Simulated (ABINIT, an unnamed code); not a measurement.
Two runs on BaSnF6 (R-3).

```
Ba Sn F
1.0
     3.70129    2.13694    2.46874
    -3.70129    2.13694    2.46874
     0.00000   -4.27388    2.46874
Ba Sn F
1 1 6
Direct
  0.00000 0.00000 0.00000
  0.50000 0.50000 0.50000
  0.27024 0.16388 0.56938
  0.56938 0.27024 0.16388
  0.83612 0.43062 0.72976
  0.43062 0.72976 0.83612
  0.72976 0.83612 0.43062
  0.16388 0.56938 0.27024
```

The cell and positions are those that the Materials Project relaxed with its own functionals (PBE, PBE+U or r2SCAN), kept fixed. Spin-orbit coupling is left out unless a run names it.

The first (ABINIT, G0W0 on PBEsol, norm-conserving files, 2×2×2 mesh, 110 bands, screening to 114.3 eV, Godby-Needs plasmon pole) moved the gap on the mesh from 5.30 eV to 8.91 eV.

**Question.** What gap does the second give (ABINIT, G0W0 on PBEsol, norm-conserving files, 2×2×2 mesh, 223 bands, screening to 176.9 eV, Godby-Needs plasmon pole)?

8.72 eV, that is −0.18 eV from the first. More bands and a higher cutoff deepen the correlation part, unequally for the two edges.

In the G0W0 run levels were corrected at 2 k points alone, so a gap called «on the mesh» is the least over those, and an edge elsewhere would be missed.

The 2×2×2 mesh is coarse for this cell, which bears on the long-range parts of exchange and screening.

Measured cost of this study's runs, whether or not they are used above (ABINIT, PBEsol, BaSnF6, 8 atoms, cutoff 36 Ha), all on 4 MPI ranks of Arm Neoverse V2, shared host:

| run | k-mesh | bands | screening cutoff | frequencies | wall time |
| --- | --- | --- | --- | --- | --- |
| SCF | 4×4×4 | – | – | – | 66 s |
| states at fixed density | 2×2×2 | 245 | – | – | 86 s |
| screening | 2×2×2 | 110 | 4.2 Ha | plasmon pole | 31 s |
| G0W0 self-energy | 2×2×2 | 110 | 4.2 Ha | plasmon pole | 11 s |
| screening | 2×2×2 | 223 | 6.5 Ha | plasmon pole | 82 s |
| G0W0 self-energy | 2×2×2 | 223 | 6.5 Ha | plasmon pole | 51 s |

Each time is that of one step. Some steps read the files of earlier runs, which need not all be listed here.

[Paths, hosts, dates, memory and timing lines, banners, echoed tables and standing remarks are left out of the program output.]

[Logs are printed without paths, hosts, clocks, repeated set-up lines and the standing remarks that a program may print on its own settings, such as how far it seeks lower states.]

[Runs of the session that timed out or met a known fault of the program may be left out.]

[Hosts, paths, dates, database ids (printed as entryN), source tags and the programs' standing remarks are cut or masked in the printed files.]

[G0W0 gaps are taken among the corrected bands and points alone; a level outside them can change the order at an edge.]

[Where the unnamed code stands beside ABINIT at settings called matched, ABINIT's density can come from a denser mesh and the files from another edition; pairs whose starting gaps differed by over 0.03 eV were left out, so agreement reads better than it is.]
